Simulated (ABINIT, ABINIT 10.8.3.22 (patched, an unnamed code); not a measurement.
# A GW run on H4C (I-43m) in ABINIT, with inputs changed

A base run on H4C (I-43m), then changed inputs.

Program: ABINIT 10.8.3.22 (patched build). Level of theory: LDA and many-body steps on it, plane waves. Results are calculated unless marked as measured.

## 1. Starting point

It takes space group I-43m (No. 217, cubic). The conventional cell has a = 4.958 Å, b = 4.958 Å, c = 4.958 Å, α = 90.00°, β = 90.00°, γ = 90.00°. H has 1 C at 1.09 Å nearest. Nearest to C lie 4 H at 1.09 Å. Farther neighbours are not listed.

The cell and positions are those that the Materials Project relaxed with its own functionals (PBE, PBE+U or r2SCAN), kept fixed.

## 2. Screening, 4×4×4 mesh, 44 bands, screening to 114.3 eV

This step: ABINIT 10.8.3.22 (patched build); RPA screening on LDA, plane waves, norm-conserving pseudopotentials.

The RPA dielectric matrix is built and inverted for each q.

The input, run.abi:

```
acell 3*1.0 Angstrom
rprim 
  -2.478924680900 2.478924680900 2.478924680900
  2.478924680900 -2.478924680900 2.478924680900
  2.478924680900 2.478924680900 -2.478924680900
ntypat 2
znucl 1 6
natom 5
typat 1 1 1 1 2
xred 
  0.000000000000 0.000000000000 0.746312870000
  0.746312870000 0.000000000000 0.000000000000
  0.000000000000 0.746312870000 0.000000000000
  0.253687130000 0.253687130000 0.253687130000
  0.000000000000 0.000000000000 0.000000000000
pp_dirpath "pseudos"
pseudos "H.upf, C.upf"
ecut 37
ngkpt 4 4 4
nshiftk 1
shiftk 0 0 0
kptopt 1
chksymbreak 0
istwfk *1
occopt 1
irdwfk 1
optdriver 3
nband 44
ecuteps 4.2
inclvkb 2
awtr 1
symchi 1
indata_prefix "in"
outdata_prefix "out"
tmpdata_prefix "tmp"
```

Command:

```
abinit run.abi > log
```

The log of the run:

```text
.Version 10.8.3.22 of ABINIT. v10.8.2 released Aug 2026.

 Symmetries : space group I-4 3 m (#217); Bravais cI (body-center cubic)
[... echo of the input left out ...]
== DATASET  1 ==================================================================
-   mpi_nproc: 1, omp_nthreads: -1 (-1 if OMP is not activated)

--- !DatasetInfo
iteration_state: {dtset: 1, }
dimensions: {natom: 5, nkpt: 8, mband: 44, nsppol: 1, nspinor: 1, nspden: 1, mpw: 4434, }
cutoff_energies: {ecut:  37.0, pawecutdg:  -1.0, }
electrons: {nelect:   8.00000000E+00, charge:   0.00000000E+00, occopt:   1.00000000E+00, tsmear:   1.00000000E-02, }

 SCREENING: Calculation of the susceptibility and dielectric matrices

 Based on a program developped by R.W. Godby, V. Olevano, G. Onida, and L. Reining.
 Incorporated in ABINIT by V. Olevano, G.-M. Rignanese, and M. Torrent.
.Using double precision arithmetic ; gwpc =  8

[... cell and pseudopotentials left out ...]
--------------------------------------------------------------------------------

 ==== K-mesh for the wavefunctions ====
 Number of points in the irreducible wedge :     8
[... list of points left out ...]
 Together with 24 symmetry operations and time-reversal symmetry
 yields    64 points in the full Brillouin Zone.

 ==== Q-mesh for the screening function ====
 Number of points in the irreducible wedge :     8
[... list of points left out ...]
 Together with 24 symmetry operations and time-reversal symmetry
 yields    64 points in the full Brillouin Zone.

 setmesh: FFT mesh size selected  =    25x   25x   25
          total number of points  =        15625

 vcoul_init : cutoff-mode = AUXILIARY_FUNCTION
 q-points for optical limit:   1
     1)      0.000010    0.000020    0.000030

- screening: taking advantage of time-reversal symmetry
- Maximum band index for partially occupied states nbvw = 4
- Remaining bands to be divided among processors   nbcw = 40
- Number of bands treated by each node ~40

 Number of electrons calculated from density =    8.0000; Expected =    8.0000
 average of density, n =  0.019456
 r_s =    2.3065
 omega_plasma =   13.4548 [eV]

 calculating chi0 at frequencies [eV] :
  1    0.000000E+00    0.000000E+00
  2    0.000000E+00    1.345480E+01

--------------------------------------------------------------------------------
  q-point number  1        q = ( 0.000000, 0.000000, 0.000000) [r.l.u.]
--------------------------------------------------------------------------------
[... chi0 elements left out ...]
 For q-point:  0.000010 0.000020 0.000030
  dielectric constant =   1.6079
  dielectric constant without local fields =   1.8143

  Average fulfillment of the sum rule on Im[epsilon] for q-point    1 :     63.48  [%]
[... wings left out ...]
  q-point number  2        q = ( 0.250000, 0.000000, 0.000000) [r.l.u.]
--------------------------------------------------------------------------------
[... chi0 elements left out ...]
  Average fulfillment of the sum rule on Im[epsilon] for q-point    2 :     80.73  [%]

 [... 6 further q-points ...]
```

Wall time 10 s (1 MPI rank of Arm Neoverse V2, shared host); peak memory 0.18 GiB.

Numbers from this step:

```
ε∞ with local fields, on this mesh, along the program's q direction : 1.608
the same without local fields                                       : 1.814
plasma frequency                                                    : 13.45 eV
plane waves in the screening matrix                                 : 177
```

Local fields lower ε∞ by 11 %.

## 3. Base

The self-energy is evaluated for the states that the input lists, and the levels follow from it, in one-shot runs by the linearised quasiparticle equation.

This step: G0W0 on LDA, plane waves, norm-conserving pseudopotentials.

Edit run.abi of step 2 so:

```diff
@@ -26,8 +26,15 @@
 irdwfk 1
-optdriver 3
+optdriver 4
 nband 44
+gwcalctyp 0
+ecutsigx 37
+symsigma 1
+nkptgw 1
+kptgw 
+  0.0000000000 0.0000000000 0.0000000000
+bdgw 
+  2 8
 ecuteps 4.2
-inclvkb 2
-awtr 1
-symchi 1
+irdscr 1
+ppmodel 1
 indata_prefix "in"
```

Command:

```
abinit run.abi > log
```

The log of the run:

```text
.Version 10.8.3.22 of ABINIT. v10.8.2 released Aug 2026.

 Symmetries : space group I-4 3 m (#217); Bravais cI (body-center cubic)
[... echo of the input left out ...]
== DATASET  1 ==================================================================
-   mpi_nproc: 1, omp_nthreads: -1 (-1 if OMP is not activated)

--- !DatasetInfo
iteration_state: {dtset: 1, }
dimensions: {natom: 5, nkpt: 8, mband: 44, nsppol: 1, nspinor: 1, nspden: 1, mpw: 4434, }
cutoff_energies: {ecut:  37.0, pawecutdg:  -1.0, }
electrons: {nelect:   8.00000000E+00, charge:   0.00000000E+00, occopt:   1.00000000E+00, tsmear:   1.00000000E-02, }

 SIGMA: Calculation of the GW corrections

 Based on a program developped by R.W. Godby, V. Olevano, G. Onida, and L. Reining.
 Incorporated in ABINIT by V. Olevano, G.-M. Rignanese, and M. Torrent.
.Using double precision arithmetic ; gwpc =  8

[... cell and pseudopotentials left out ...]
--------------------------------------------------------------------------------

 ==== K-mesh for the wavefunctions ====
 Number of points in the irreducible wedge :     8
[... list of points left out ...]
 Together with 24 symmetry operations and time-reversal symmetry
 yields    64 points in the full Brillouin Zone.

 ==== Q-mesh for screening function ====
 Number of points in the irreducible wedge :     8
[... list of points left out ...]
 Together with 24 symmetry operations and time-reversal symmetry
 yields    64 points in the full Brillouin Zone.

 vcoul_init : cutoff-mode = AUXILIARY_FUNCTION
 q-points for optical limit:   1
     1)      0.000010    0.000020    0.000030
 setmesh: FFT mesh size selected  =    40x   40x   40
          total number of points  =        64000

 Number of electrons calculated from density =    8.0000; Expected =    8.0000
 average of density, n =  0.019456
 r_s =    2.3065
 omega_plasma =   13.4548 [eV]

 === KS Band Gaps ===
  >>>> For spin  1
   Minimum direct gap =   7.2921 [eV], located at k-point      :   0.0000  0.0000  0.0000
   Fundamental gap    =   7.2921 [eV], Top of valence bands at :   0.0000  0.0000  0.0000
                                       Bottom of conduction at :   0.0000  0.0000  0.0000
 SIGMA fundamental parameters:
 PLASMON POLE MODEL  1
 number of plane-waves for SigmaX                 4417
 number of plane-waves for SigmaC and W            177
 number of plane-waves for wavefunctions          4417
 number of bands                                    44
 number of independent spin polarizations            1
 number of spinorial components                      1
 number of k-points in IBZ                           8
 number of q-points in IBZ                           8
 number of symmetry operations                      24
 number of k-points in BZ                           64
 number of q-points in BZ                           64
 number of frequencies for dSigma/dE                 9
 frequency step for dSigma/dE [eV]                0.25
 number of omega for Sigma on real axis              0
 max omega for Sigma on real axis  [eV]           0.00
 zcut for avoiding poles [eV]                     0.10

 EPSILON^-1 parameters (SCR file):
 dimension of the eps^-1 matrix on file            177
 dimension of the eps^-1 matrix used               177
 number of plane-waves for wavefunctions          4417
 number of bands                                    44
 number of q-points in IBZ                           8
 number of frequencies                               2
 number of real frequencies                          1
 number of imag frequencies                          1

 matrix elements of self-energy operator (all in [eV])

 Perturbative Calculation

--- !SelfEnergy_ee
iteration_state: {dtset: 1, }
kpoint     : [   0.000,    0.000,    0.000, ]
spin       : 1
KS_gap     :    7.292
QP_gap     :   11.667
Delta_QP_KS:    4.375
data: !SigmaeeData |
     Band     E0 <VxcDFT>   SigX SigC(E0)      Z dSigC/dE  Sig(E)    E-E0       E
        2  -6.945 -14.081 -19.228   2.043   0.842  -0.187 -16.696  -2.614  -9.559
        3  -6.945 -14.081 -19.228   2.043   0.842  -0.187 -16.696  -2.614  -9.559
        4  -6.945 -14.081 -19.228   2.043   0.842  -0.187 -16.696  -2.614  -9.559
        5   0.347  -6.506  -2.657  -1.889   0.898  -0.114  -4.746   1.761   2.108
        6   5.306  -8.475  -3.483  -2.110   0.888  -0.126  -5.916   2.559   7.865
        7   5.306  -8.475  -3.483  -2.110   0.888  -0.126  -5.916   2.559   7.865
        8   5.306  -8.475  -3.483  -2.110   0.888  -0.126  -5.916   2.559   7.865

== END DATASET(S) ==============================================================
================================================================================

 -outvars: echo values of variables after computation  --------
           etotal      0.0000000000E+00
            nband          44
             nkpt           8
          spgroup         217
 [... the other variables as echoed above ...]

 Calculation completed.
```

It took 5 s on 1 MPI rank; peak memory 0.19 GiB.

This step gave:

```
G0W0 gap on the points computed              : 11.67 eV
starting gap on the mesh                     : 7.292 eV
k of the valence top                         : 0, 0, 0
k of the conduction bottom                   : 0, 0, 0
Z at the valence top                         : 0.842
Z at the conduction bottom                   : 0.898
least direct G0W0 gap on the computed points : 11.67 eV
```

The gap on the mesh goes from 7.29 eV to 11.67 eV, a correction of +4.37 eV.

## 4. Exchange cutoff

Edit run.abi of step 3 so:

```diff
@@ -29,3 +29,3 @@
 gwcalctyp 0
-ecutsigx 37
+ecutsigx 74
 symsigma 1
```

Command:

```
abinit run.abi > log
```

The log of the run:

```text
.Version 10.8.3.22 of ABINIT. v10.8.2 released Aug 2026.

 Symmetries : space group I-4 3 m (#217); Bravais cI (body-center cubic)
[... echo of the input left out ...]
== DATASET  1 ==================================================================
-   mpi_nproc: 1, omp_nthreads: -1 (-1 if OMP is not activated)

--- !DatasetInfo
iteration_state: {dtset: 1, }
dimensions: {natom: 5, nkpt: 8, mband: 44, nsppol: 1, nspinor: 1, nspden: 1, mpw: 4434, }
cutoff_energies: {ecut:  37.0, pawecutdg:  -1.0, }
electrons: {nelect:   8.00000000E+00, charge:   0.00000000E+00, occopt:   1.00000000E+00, tsmear:   1.00000000E-02, }

 SIGMA: Calculation of the GW corrections

 Based on a program developped by R.W. Godby, V. Olevano, G. Onida, and L. Reining.
 Incorporated in ABINIT by V. Olevano, G.-M. Rignanese, and M. Torrent.
.Using double precision arithmetic ; gwpc =  8

[... cell and pseudopotentials left out ...]
--------------------------------------------------------------------------------

 ==== K-mesh for the wavefunctions ====
 Number of points in the irreducible wedge :     8
[... list of points left out ...]
 Together with 24 symmetry operations and time-reversal symmetry
 yields    64 points in the full Brillouin Zone.

 ==== Q-mesh for screening function ====
 Number of points in the irreducible wedge :     8
[... list of points left out ...]
 Together with 24 symmetry operations and time-reversal symmetry
 yields    64 points in the full Brillouin Zone.

 vcoul_init : cutoff-mode = AUXILIARY_FUNCTION
 q-points for optical limit:   1
     1)      0.000010    0.000020    0.000030
 setmesh: FFT mesh size selected  =    45x   45x   45
          total number of points  =        91125

 Number of electrons calculated from density =    8.0000; Expected =    8.0000
[...]
number of q-points in BZ                           64
 number of frequencies for dSigma/dE                 9
 frequency step for dSigma/dE [eV]                0.25
 number of omega for Sigma on real axis              0
 max omega for Sigma on real axis  [eV]           0.00
 zcut for avoiding poles [eV]                     0.10

 EPSILON^-1 parameters (SCR file):
 dimension of the eps^-1 matrix on file            177
 dimension of the eps^-1 matrix used               177
 number of plane-waves for wavefunctions          4417
 number of bands                                    44
 number of q-points in IBZ                           8
 number of frequencies                               2
 number of real frequencies                          1
 number of imag frequencies                          1

 matrix elements of self-energy operator (all in [eV])

 Perturbative Calculation

--- !SelfEnergy_ee
iteration_state: {dtset: 1, }
kpoint     : [   0.000,    0.000,    0.000, ]
spin       : 1
KS_gap     :    7.292
QP_gap     :   11.667
Delta_QP_KS:    4.375
data: !SigmaeeData |
     Band     E0 <VxcDFT>   SigX SigC(E0)      Z dSigC/dE  Sig(E)    E-E0       E
        2  -6.945 -14.081 -19.228   2.043   0.842  -0.187 -16.696  -2.614  -9.559
        3  -6.945 -14.081 -19.228   2.043   0.842  -0.187 -16.696  -2.614  -9.559
        4  -6.945 -14.081 -19.228   2.043   0.842  -0.187 -16.696  -2.614  -9.559
        5   0.347  -6.506  -2.657  -1.889   0.898  -0.114  -4.746   1.761   2.108
        6   5.306  -8.475  -3.483  -2.110   0.888  -0.126  -5.916   2.559   7.865
        7   5.306  -8.475  -3.483  -2.110   0.888  -0.126  -5.916   2.559   7.865
        8   5.306  -8.475  -3.483  -2.110   0.888  -0.126  -5.916   2.559   7.865

== END DATASET(S) ==============================================================
================================================================================

 -outvars: echo values of variables after computation  --------
           etotal      0.0000000000E+00
            nband          44
             nkpt           8
          spgroup         217
 [... the other variables as echoed above ...]

 Calculation completed.
```

Run time: 5.3 s. Hardware: 1 MPI rank; peak memory 0.22 GiB.

This step gave:

* G0W0 gap on the points computed: 11.67 eV
* starting gap on the mesh: 7.292 eV
* k of the valence top: 0, 0, 0
* k of the conduction bottom: 0, 0, 0
* Z at the valence top: 0.842
* Z at the conduction bottom: 0.898
* least direct G0W0 gap on the computed points: 11.67 eV

## 5. The runs together

Times are wall times on 1 MPI rank of Arm Neoverse V2, shared host, good to a factor of about two. A run's time includes the screening step that it read.

```csv
run,mesh,bands,screening cutoff (eV),DFT gap (eV),gap on the mesh (eV),direct (eV),ε∞ used,time
base,4×4×4,44,114.3,7.292,11.667,11.667,1.61,15 s
exchange cutoff,4×4×4,44,114.3,7.292,11.667,11.667,1.61,15 s
```

## 6. Outcome

```json
{
 "base": "11.667 eV",
 "exchange cutoff": "11.667 eV",
 "known limits": "not at the basis limit"
}
```

In words: Exchange cutoff: no change against base (keys changed: ecutsigx). Bands and cutoff are finite, so the gap is not at the basis limit. The miss can reach some tenths of an eV and take either sign; the mesh is an error of its own. In the G0W0 runs levels were corrected at 1 k point alone, so a gap called «on the mesh» is the least over those, and an edge elsewhere would be missed.

[Paths, hosts, dates, memory and timing lines, banners, echoed tables and standing remarks are left out of the program output.]

[Logs are printed without paths, hosts, clocks, repeated set-up lines and the standing remarks that a program may print on its own settings, such as how far it seeks lower states.]

[Runs of the session that timed out or met a known fault of the program may be left out.]

[Hosts, paths, dates, database ids (printed as entryN), source tags and the programs' standing remarks are cut or masked in the printed files.]

[G0W0 gaps are taken among the corrected bands and points alone; a level outside them can change the order at an edge.]

[Where the unnamed code stands beside ABINIT at settings called matched, ABINIT's density can come from a denser mesh and the files from another edition; pairs whose starting gaps differed by over 0.03 eV were left out, so agreement reads better than it is.]
